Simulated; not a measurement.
**ZnO (zincite): band edges against volume**

How do the gap and the masses of ZnO (zincite) follow its volume? The cell was relaxed beforehand at this level; its volume lies 0.8 % under that of the starting entry.

Calculated with an electronic-structure code; DFT r2SCAN, scalar-relativistic, plane waves, PAW; PAW set soft_1.

## Step 1: Starting point

It takes space group P6_3mc (No. 186, hexagonal). The conventional cell has a = 3.235 Å, b = 3.235 Å, c = 5.211 Å, α = 90.00°, β = 90.00°, γ = 120.00°. Zn has 4 O at 1.97 to 1.98 Å nearest. O has 4 Zn at 1.97 to 1.98 Å nearest. Farther neighbours and most contacts between anions are not listed.

## Step 2: Tight relaxation

The runs that follow take small differences, which need a base closer to rest than an ordinary relaxation gives.

The input, input.yaml:

```yaml
crystal:
  lattice:
    - [3.2352092634, 0.0, 0.0]
    - [-1.6176046317, 2.8017734087, 0.0]
    - [0.0, 0.0, 5.2108005502]
  atoms:
    - { symbol: Zn, position: [0.3333333333, 0.6666666667, 0.4996591124] }
    - { symbol: Zn, position: [0.6666666667, 0.3333333333, -0.0003408876] }
    - { symbol: O, position: [0.6666666667, 0.3333333333, 0.3793508876] }
    - { symbol: O, position: [0.3333333333, 0.6666666667, 0.8793508876] }
kpoints:
  mp_grid: { grid: [9, 9, 4] }
hamiltonian:
  xc: r2scan
  pseudopotentials: { kind: paw, paw: { folder: soft_1 } }
scf:
  occupations: { method: fixed }
output:
  forces: true
  stress: true
  eigenvalues: true
basis:
  ecutwfc: 600.0
relax:
  adjacent_minimum: "off"
  f_tol: 0.001
  max_steps: 60
  cell: { stress_tol: 0.01 }
```

Run with:

```sh
> dft run input.yaml --threads 4 --pin off --max-ram 9216MiB --backend cpu --events-out ev --progress --plain --runs-dir out
```

Numbers of over 12 decimals in the logs are rounded to 6 here.

The program printed:

```text
Engine: dft, x86_64-unknown-linux-gnu
Pseudopotentials: kind: paw
Pseudopotential: Zn, paw, valence charge 12, recommended cutoff 500 eV (meta_gga), soft_1/Zn.paw
Pseudopotential: O, paw, valence charge 6, recommended cutoff 500 eV (meta_gga), soft_1/O.paw
Functional definition: r2SCAN
  parameter k0 = 0.174
  parameter k1 = 0.065
  parameter a1 = 4.9479
[...]
cell:  # Å, volume = 47.2324 Å³
    - [3.235209, 0.0, 0.0]
    - [-1.617605, 2.801773, 0.0]
    - [0.0, 0.0, 5.2108005502]
  atoms:
    - { symbol: Zn, position: [0.333333, 0.666667, 0.4996591124] }
    - { symbol: Zn, position: [0.666667, 0.333333, -0.0003408876] }
    - { symbol: O, position: [0.666667, 0.333333, 0.3793508876] }
    - { symbol: O, position: [0.333333, 0.666667, 0.8793508876] }
[key lines of the parts left out:]
SCF converged after 7 iterations
Free energy (F): -7789.874604 eV
Fermi energy:    6.918348 eV
P = ⅓ Tr σ = -0.0004 GPa (-0.004 kbar)
```

Wall time 14 s (4 threads of Intel Xeon at 2.50GHz (Skylake/Cascade Lake), shared host); peak memory 0.5 GiB; 48 s of CPU time.

Little changed from the start: no atom moved by 0.005 Å and no cell edge by 0.1 %.

A gap read on the k-mesh alone can miss the band edges.

This step gave:

- free energy: -7789.8746 eV
- pressure: -4.15e-4 GPa
- energy per atom: -1947.4687 eV
- volume per atom: 11.81 Å³/atom
- VBM k: 0, 0, 0
- CBM k: 0, 0, 0
- gap on the ground-state mesh: 1.235 eV
- direct gap on the ground-state mesh: 1.235 eV

## Step 3: Cell, V/V0 = 1

The geometry is relaxed under the constraints or the target pressure that the input names.

The unstrained member of the series.

input.yaml, as its differences from that of step 2:

```diff
@@ -16,3 +16,3 @@
 scf:
-  occupations: { method: fixed }
+  occupations: { method: gaussian, width: 0.02 }
 output:
@@ -27,2 +27,2 @@
   max_steps: 60
-  cell: { stress_tol: 0.01 }
+  cell: { stress_tol: 0.02, fix: [volume] }
```

The program printed:

```text
[...]
Crystal: 4 atoms, lattice volume = 47.232 Å³
Basis set: ecut = 600 eV, 1581 PW (Γ), exchange–correlation on 108×108×180 points (64 copies of the dense FFT grid, shifted against one another)
Bands: 22, of which v1, the nominal top of the filled ones, is band 18 counted from 1 (17 counted from 0)
Symmetry: 12 space group operations
[...]
--- Relaxed structure (1 steps of the walk, 1 accepted, 1 SCFs on fresh bases) ---
[...]
cell:  # Å, volume = 47.2324 Å³
    - [3.235209, 0.0, 0.0]
    - [-1.617605, 2.801773, 0.0]
    - [0.0, 0.0, 5.2108005502]
  atoms:
    - { symbol: Zn, position: [0.333333, 0.666667, 0.4996591124] }
    - { symbol: Zn, position: [0.666667, 0.333333, -0.0003408876] }
    - { symbol: O, position: [0.666667, 0.333333, 0.3793508876] }
    - { symbol: O, position: [0.333333, 0.666667, 0.8793508876] }
[key lines of the parts left out:]
SCF converged after 7 iterations
Free energy (F): -7789.874604 eV
Fermi energy:    7.535829 eV
P = ⅓ Tr σ = -0.0004 GPa (-0.004 kbar)
```

It took 14 s on 4 threads; peak memory 0.5 GiB.

Little changed from the start: no atom moved by 0.005 Å and no cell edge by 0.1 %.

The pressure is 0.00 GPa.

## Step 4: Band edges, V/V0 = 1

Central differences along 13 directions give the curvature at each extremum. Two step lengths are used, which the caption names.

input.yaml, the sections that differ from step 3:

```yaml
scf:
  occupations: { method: gaussian, width: 0.01 }
  n_extra_bands: 10
output:
  eigenvalues: true
  eigenstates:
    kpoints:
      - [0.0, 0.0, 0.0]
      - [0.004119196, -0.002059598, 0.0]
      - [0.0, 0.003567329, 0.0]
      - [0.0, 0.0, 0.006634597]
      - [0.002912712, 0.001066126, 0.0]
      - [0.002912712, -0.003978838, 0.0]
      - [0.002912712, -0.001456356, 0.004691369]
      - [0.002912712, -0.001456356, -0.004691369]
      [... 98 more points cut here ...]
checkpoint:
  read: start.run
  write: ck
  compress: false
  write_wavefunctions: false
  write_every: 100000
# crystal, kpoints, hamiltonian, basis: as in step 3
# relax: removed
```

The program printed:

```text
[...]
Crystal: 4 atoms, lattice volume = 47.232 Å³
Basis set: ecut = 600 eV, 1581 PW (Γ), exchange–correlation on 108×108×180 points (64 copies of the dense FFT grid, shifted against one another)
Bands: 28, of which v1, the nominal top of the filled ones, is band 18 counted from 1 (17 counted from 0)
Symmetry: 12 space group operations
[...]
k-points: 36 of 324 (time reversal used)
[...]
--- Band table (eV; the first three rows and the last of 36) ---
  k-point 0: bands = [... 14 lower, 6.1035, 6.8214, 6.9184, 6.9184, 8.1531, 12.8012, 15.7489, 20.6898, ... 6 higher]
  k-point 1: bands = [... 14 lower, 6.2253, 6.2253, 6.8018, 6.8018, 9.2438, 12.2178, 16.2800, 20.0585, ... 6 higher]
  k-point 2: bands = [... 14 lower, 6.5162, 6.5162, 6.5162, 6.5162, 10.8542, 10.8542, 17.7577, 17.7577, ... 6 higher]
  k-point 35: bands = [... 14 lower, 4.1768, 4.1768, 5.6290, 5.6290, 15.4513, 15.4513, 15.6474, 15.6474, ... 6 higher]
[key lines of the parts left out:]
SCF converged after 3 iterations
Free energy (F): -7789.874604 eV
Fermi energy:    7.535753 eV
```

Wall time 14 s (4 threads); peak memory 0.51 GiB.

Principal masses from central differences at 0.008 and 0.03 1/Å; none where several bands meet, where no mass tensor could be fitted or where the gap at the point is too small for a parabola. Band extrema:

```csv
band,point,k1,k2,k3,valleys in the zone,degeneracy,E - E_VBM (eV),direct gap there (eV),m1 (m_e),m2 (m_e),m3 (m_e),DOS mass of one valley (m_e),conductivity mass (m_e),non-parabolicity (1/eV)
conduction,Γ,0,0,0,1,1,1.235,1.235,0.188,0.189,0.189,0.188,0.188,-
valence,Γ,0,0,0,1,2,0,1.235,-,-,-,-,-,-
```

The gap is 1.235 eV.

## Step 5: Cell, V/V0 = 0.98

The volume is imposed; shape and ions relax where symmetry leaves them free.

The cell differs from the one that the last finished run ended in (a 3.235 → 3.213 Å, b 3.235 → 3.213 Å, c 5.211 → 5.176 Å).

The input, input.yaml:

```yaml
crystal:
  lattice:
    - [3.2134957953, 0.0, 0.0]
    - [-1.6067478977, 2.7829689937, 0.0]
    - [0.0, 0.0, 5.1758276807]
  atoms:
    - { symbol: Zn, position: [0.3333333333, 0.6666666667, 0.4996591124] }
    - { symbol: Zn, position: [0.6666666667, 0.3333333333, -0.0003408876] }
    - { symbol: O, position: [0.6666666667, 0.3333333333, 0.3793508876] }
    - { symbol: O, position: [0.3333333333, 0.6666666667, 0.8793508876] }
kpoints:
  mp_grid: { grid: [9, 9, 4] }
hamiltonian:
  xc: r2scan
  pseudopotentials: { kind: paw, paw: { folder: soft_1 } }
scf:
  occupations: { method: gaussian, width: 0.02 }
output:
  forces: true
  stress: true
  eigenvalues: true
basis:
  ecutwfc: 600.0
relax:
  adjacent_minimum: "off"
  f_tol: 0.001
  max_steps: 60
  cell: { stress_tol: 0.02, fix: [volume] }
```

The program printed:

```text
[...]
Crystal: 4 atoms, lattice volume = 46.288 Å³
Basis set: ecut = 600 eV, 1545 PW (Γ), exchange–correlation on 108×108×180 points (64 copies of the dense FFT grid, shifted against one another)
Bands: 22, of which v1, the nominal top of the filled ones, is band 18 counted from 1 (17 counted from 0)
Symmetry: 12 space group operations
[...]
--- Relaxed structure (2 steps of the walk, 2 accepted, 1 SCFs on fresh bases) ---
[...]
cell:  # Å, volume = 46.2877 Å³
    - [3.213603, 2.8868357984973558e-11, 0]
    - [-1.606801, 2.783062, 0]
    - [0, 0, 5.175483]
  atoms:
    - { symbol: Zn, position: [0.333333, 0.666667, 0.499651] }
    - { symbol: Zn, position: [0.666667, 0.333333, -0.000348903] }
    - { symbol: O, position: [0.666667, 0.333333, 0.379359] }
    - { symbol: O, position: [0.333333, 0.666667, 0.879359] }
[key lines of the parts left out:]
SCF converged after 8 iterations
Free energy (F): -7789.865454 eV
Fermi energy:    7.860538 eV
P = ⅓ Tr σ = 3.1566 GPa (31.566 kbar)
```

It took 19 s on 4 threads; peak memory 0.51 GiB.

Little changed from the start: no atom moved by 0.005 Å and no cell edge by 0.1 %.

The pressure is 3.16 GPa.

## Step 6: Band edges, V/V0 = 0.98

The input, input.yaml:

```yaml
crystal:
  lattice:
    - [3.2136027904, 0.0, 0.0]
    - [-1.6068013952, 2.7830616541, 0.0]
    - [0.0, 0.0, 5.175483034]
  atoms:
    - { symbol: Zn, position: [0.3333333333, 0.6666666667, 0.4996510973] }
    - { symbol: Zn, position: [0.6666666667, 0.3333333333, -0.0003489027] }
    - { symbol: O, position: [0.6666666667, 0.3333333333, 0.3793589027] }
    - { symbol: O, position: [0.3333333333, 0.6666666667, 0.8793589027] }
kpoints:
  mp_grid: { grid: [9, 9, 4] }
hamiltonian:
  xc: r2scan
  pseudopotentials: { kind: paw, paw: { folder: soft_1 } }
scf:
  occupations: { method: gaussian, width: 0.01 }
  n_extra_bands: 10
output:
  eigenvalues: true
  eigenstates:
    kpoints:
      - [0.0, 0.0, 0.0]
      - [0.004091686, -0.002045843, 0.0]
      - [0.0, 0.003543504, 0.0]
      - [0.0, 0.0, 0.00658963]
      - [0.002893259, 0.001059006, 0.0]
      - [0.002893259, -0.003952265, 0.0]
      - [0.002893259, -0.00144663, 0.004659572]
      - [0.002893259, -0.00144663, -0.004659572]
      [... 98 more points cut here ...]
basis:
  ecutwfc: 600.0
checkpoint:
  read: start.run
  write: ck
  compress: false
  write_wavefunctions: false
  write_every: 100000
```

The program printed:

```text
[...]
Crystal: 4 atoms, lattice volume = 46.288 Å³
Basis set: ecut = 600 eV, 1545 PW (Γ), exchange–correlation on 108×108×180 points (64 copies of the dense FFT grid, shifted against one another)
Bands: 28, of which v1, the nominal top of the filled ones, is band 18 counted from 1 (17 counted from 0)
Symmetry: 12 space group operations
[...]
k-points: 36 of 324 (time reversal used)
[...]
--- Band table (eV; the first three rows and the last of 36) ---
  k-point 0: bands = [... 14 lower, 6.3890, 7.1238, 7.2284, 7.2284, 8.4925, 13.1883, 16.1318, 21.1050, ... 6 higher]
  k-point 1: bands = [... 14 lower, 6.5144, 6.5144, 7.1083, 7.1083, 9.5867, 12.5952, 16.6678, 20.4718, ... 6 higher]
  k-point 2: bands = [... 14 lower, 6.8140, 6.8140, 6.8140, 6.8140, 11.2139, 11.2139, 18.1542, 18.1542, ... 6 higher]
  k-point 35: bands = [... 14 lower, 4.4244, 4.4244, 5.8974, 5.8974, 15.7963, 15.7963, 16.0549, 16.0549, ... 6 higher]
[key lines of the parts left out:]
SCF converged after 3 iterations
Free energy (F): -7789.865454 eV
Fermi energy:    7.860463 eV
```

The job ended after 14 s (4 threads; peak memory 0.51 GiB; 53 s of CPU time).

Principal masses from central differences at 0.008 and 0.03 1/Å; none where several bands meet, where no mass tensor could be fitted or where the gap at the point is too small for a parabola. Band extrema:

```
      band  point  k1  k2  k3  valleys in the zone  degeneracy  E - E_VBM (eV)  direct gap there (eV)  m1 (m_e)  m2 (m_e)  m3 (m_e)  DOS mass of one valley (m_e)  conductivity mass (m_e)  non-parabolicity (1/eV)
conduction      Γ   0   0   0                    1           1           1.264                  1.264     0.192     0.194     0.194                         0.193                    0.193                        -
   valence      Γ   0   0   0                    1           2               0                  1.264         -         -         -                             -                        -                        -
```

The gap is 1.264 eV, +29 meV against the first member of the series.

## Step 7: Cell, V/V0 = 1.02

The cell differs from the one that the last finished run ended in (a 3.214 → 3.257 Å, b 3.214 → 3.257 Å, c 5.175 → 5.245 Å).

The input, input.yaml:

```yaml
crystal:
  lattice:
    - [3.2566351147, 0.0, 0.0]
    - [-1.6283175574, 2.8203287402, 0.0]
    - [0.0, 0.0, 5.2453101688]
  atoms:
    - { symbol: Zn, position: [0.3333333333, 0.6666666667, 0.4996591124] }
    - { symbol: Zn, position: [0.6666666667, 0.3333333333, -0.0003408876] }
    - { symbol: O, position: [0.6666666667, 0.3333333333, 0.3793508876] }
    - { symbol: O, position: [0.3333333333, 0.6666666667, 0.8793508876] }
kpoints:
  mp_grid: { grid: [9, 9, 4] }
hamiltonian:
  xc: r2scan
  pseudopotentials: { kind: paw, paw: { folder: soft_1 } }
scf:
  occupations: { method: gaussian, width: 0.02 }
output:
  forces: true
  stress: true
  eigenvalues: true
basis:
  ecutwfc: 600.0
relax:
  adjacent_minimum: "off"
  f_tol: 0.001
  max_steps: 60
  cell: { stress_tol: 0.02, fix: [volume] }
```

The program printed:

```text
[...]
Crystal: 4 atoms, lattice volume = 48.177 Å³
Basis set: ecut = 600 eV, 1641 PW (Γ), exchange–correlation on 108×108×180 points (64 copies of the dense FFT grid, shifted against one another)
Bands: 22, of which v1, the nominal top of the filled ones, is band 18 counted from 1 (17 counted from 0)
Symmetry: 12 space group operations
[...]
--- Relaxed structure (2 steps of the walk, 2 accepted, 1 SCFs on fresh bases) ---
[...]
cell:  # Å, volume = 48.1770 Å³
    - [3.256472, 2.886618512514021e-11, 0]
    - [-1.628236, 2.820188, 0]
    - [0, 0, 5.245835]
  atoms:
    - { symbol: Zn, position: [0.333333, 0.666667, 0.499672] }
    - { symbol: Zn, position: [0.666667, 0.333333, -0.000327638] }
    - { symbol: O, position: [0.666667, 0.333333, 0.379338] }
    - { symbol: O, position: [0.333333, 0.666667, 0.879338] }
[key lines of the parts left out:]
SCF converged after 7 iterations
Free energy (F): -7789.866098 eV
Fermi energy:    7.224554 eV
P = ⅓ Tr σ = -2.8331 GPa (-28.331 kbar)
```

The job ended after 19 s (4 threads; peak memory 0.51 GiB).

Little changed from the start: no atom moved by 0.005 Å and no cell edge by 0.1 %.

The pressure is -2.83 GPa.

## Step 8: Band edges, V/V0 = 1.02

The input, input.yaml:

```yaml
crystal:
  lattice:
    - [3.2564720913, 0.0, 0.0]
    - [-1.6282360457, 2.8201875578, 0.0]
    - [0.0, 0.0, 5.2458353566]
  atoms:
    - { symbol: Zn, position: [0.3333333333, 0.6666666667, 0.4996723625] }
    - { symbol: Zn, position: [0.6666666667, 0.3333333333, -0.0003276375] }
    - { symbol: O, position: [0.6666666667, 0.3333333333, 0.3793376375] }
    - { symbol: O, position: [0.3333333333, 0.6666666667, 0.8793376375] }
kpoints:
  mp_grid: { grid: [9, 9, 4] }
hamiltonian:
  xc: r2scan
  pseudopotentials: { kind: paw, paw: { folder: soft_1 } }
scf:
  occupations: { method: gaussian, width: 0.01 }
  n_extra_bands: 10
output:
  eigenvalues: true
  eigenstates:
    kpoints:
      - [0.0, 0.0, 0.0]
      - [0.004146269, -0.002073135, 0.0]
      - [0.0, 0.003590774, 0.0]
      - [0.0, 0.0, 0.006679205]
      - [0.002931855, 0.001073133, 0.0]
      - [0.002931855, -0.004004988, 0.0]
      - [0.002931855, -0.001465927, 0.004722911]
      - [0.002931855, -0.001465927, -0.004722911]
      [... 98 more points cut here ...]
basis:
  ecutwfc: 600.0
checkpoint:
  read: start.run
  write: ck
  compress: false
  write_wavefunctions: false
  write_every: 100000
```

The program printed:

```text
[...]
Crystal: 4 atoms, lattice volume = 48.177 Å³
Basis set: ecut = 600 eV, 1641 PW (Γ), exchange–correlation on 108×108×180 points (64 copies of the dense FFT grid, shifted against one another)
Bands: 28, of which v1, the nominal top of the filled ones, is band 18 counted from 1 (17 counted from 0)
Symmetry: 12 space group operations
[...]
k-points: 36 of 324 (time reversal used)
[...]
--- Band table (eV; the first three rows and the last of 36) ---
  k-point 0: bands = [... 14 lower, 5.8305, 6.5320, 6.6218, 6.6218, 7.8271, 12.4286, 15.3799, 20.2898, ... 6 higher]
  k-point 1: bands = [... 14 lower, 5.9489, 5.9489, 6.5087, 6.5087, 8.9144, 11.8544, 15.9063, 19.6585, ... 6 higher]
  k-point 2: bands = [... 14 lower, 6.2314, 6.2314, 6.2314, 6.2314, 10.5081, 10.5081, 17.3751, 17.3751, ... 6 higher]
  k-point 35: bands = [... 14 lower, 3.9409, 3.9409, 5.3724, 5.3724, 15.1193, 15.1193, 15.2497, 15.2497, ... 6 higher]
[key lines of the parts left out:]
SCF converged after 3 iterations
Free energy (F): -7789.866098 eV
Fermi energy:    7.224475 eV
```

The job ended after 15 s (4 threads; peak memory 0.52 GiB).

Principal masses from central differences at 0.008 and 0.03 1/Å; none where several bands meet, where no mass tensor could be fitted or where the gap at the point is too small for a parabola. Band extrema:

```
      band  point  k1  k2  k3  valleys in the zone  degeneracy  E - E_VBM (eV)  direct gap there (eV)  m1 (m_e)  m2 (m_e)  m3 (m_e)  DOS mass of one valley (m_e)  conductivity mass (m_e)  non-parabolicity (1/eV)
conduction      Γ   0   0   0                    1           1           1.205                  1.205     0.184     0.186     0.186                         0.185                    0.185                        -
   valence      Γ   0   0   0                    1           2               0                  1.205         -         -         -                             -                        -                        -
```

The gap is 1.205 eV, -29 meV against the first member of the series.

## Step 9: Cell, V/V0 = 0.96

The cell differs from the one that the last finished run ended in (a 3.256 → 3.191 Å, b 3.256 → 3.191 Å, c 5.246 → 5.140 Å).

The input, input.yaml:

```yaml
crystal:
  lattice:
    - [3.1914848594, 0.0, 0.0]
    - [-1.5957424297, 2.763906964, 0.0]
    - [0.0, 0.0, 5.1403756935]
  atoms:
    - { symbol: Zn, position: [0.3333333333, 0.6666666667, 0.4996591124] }
    - { symbol: Zn, position: [0.6666666667, 0.3333333333, -0.0003408876] }
    - { symbol: O, position: [0.6666666667, 0.3333333333, 0.3793508876] }
    - { symbol: O, position: [0.3333333333, 0.6666666667, 0.8793508876] }
kpoints:
  mp_grid: { grid: [9, 9, 4] }
hamiltonian:
  xc: r2scan
  pseudopotentials: { kind: paw, paw: { folder: soft_1 } }
scf:
  occupations: { method: gaussian, width: 0.02 }
output:
  forces: true
  stress: true
  eigenvalues: true
basis:
  ecutwfc: 600.0
relax:
  adjacent_minimum: "off"
  f_tol: 0.001
  max_steps: 60
  cell: { stress_tol: 0.02, fix: [volume] }
```

The program printed:

```text
[...]
Crystal: 4 atoms, lattice volume = 45.343 Å³
Basis set: ecut = 600 eV, 1509 PW (Γ), exchange–correlation on 108×108×180 points (64 copies of the dense FFT grid, shifted against one another)
Bands: 22, of which v1, the nominal top of the filled ones, is band 18 counted from 1 (17 counted from 0)
Symmetry: 12 space group operations
[...]
--- Relaxed structure (3 steps of the walk, 3 accepted, 1 SCFs on fresh bases) ---
[...]
cell:  # Å, volume = 45.3431 Å³
    - [3.192027, 0, 0]
    - [-1.596013, 2.764376, 0]
    - [0, 0, 5.138630]
  atoms:
    - { symbol: Zn, position: [0.333333, 0.666667, 0.499612] }
    - { symbol: Zn, position: [0.666667, 0.333333, -0.000387869] }
    - { symbol: O, position: [0.666667, 0.333333, 0.379398] }
    - { symbol: O, position: [0.333333, 0.666667, 0.879398] }
[key lines of the parts left out:]
SCF converged after 9 iterations
Free energy (F): -7789.836654 eV
Fermi energy:    8.199503 eV
P = ⅓ Tr σ = 6.6755 GPa (66.755 kbar)
```

The job ended after 28 s (4 threads; peak memory 0.57 GiB).

Little changed from the start: no atom moved by 0.005 Å and no cell edge by 0.1 %.

The pressure is 6.68 GPa.

(Continued in part 2 of 3.)

[Launcher and loader lines and one remark on files are left out of these logs.]

[Logs are printed without paths, hosts, clocks, repeated set-up lines and the standing remarks that a program may print on its own settings, such as how far it seeks lower states.]

[Hosts, paths, dates, database ids (printed as entryN), source tags and the programs' standing remarks are cut or masked in the printed files.]
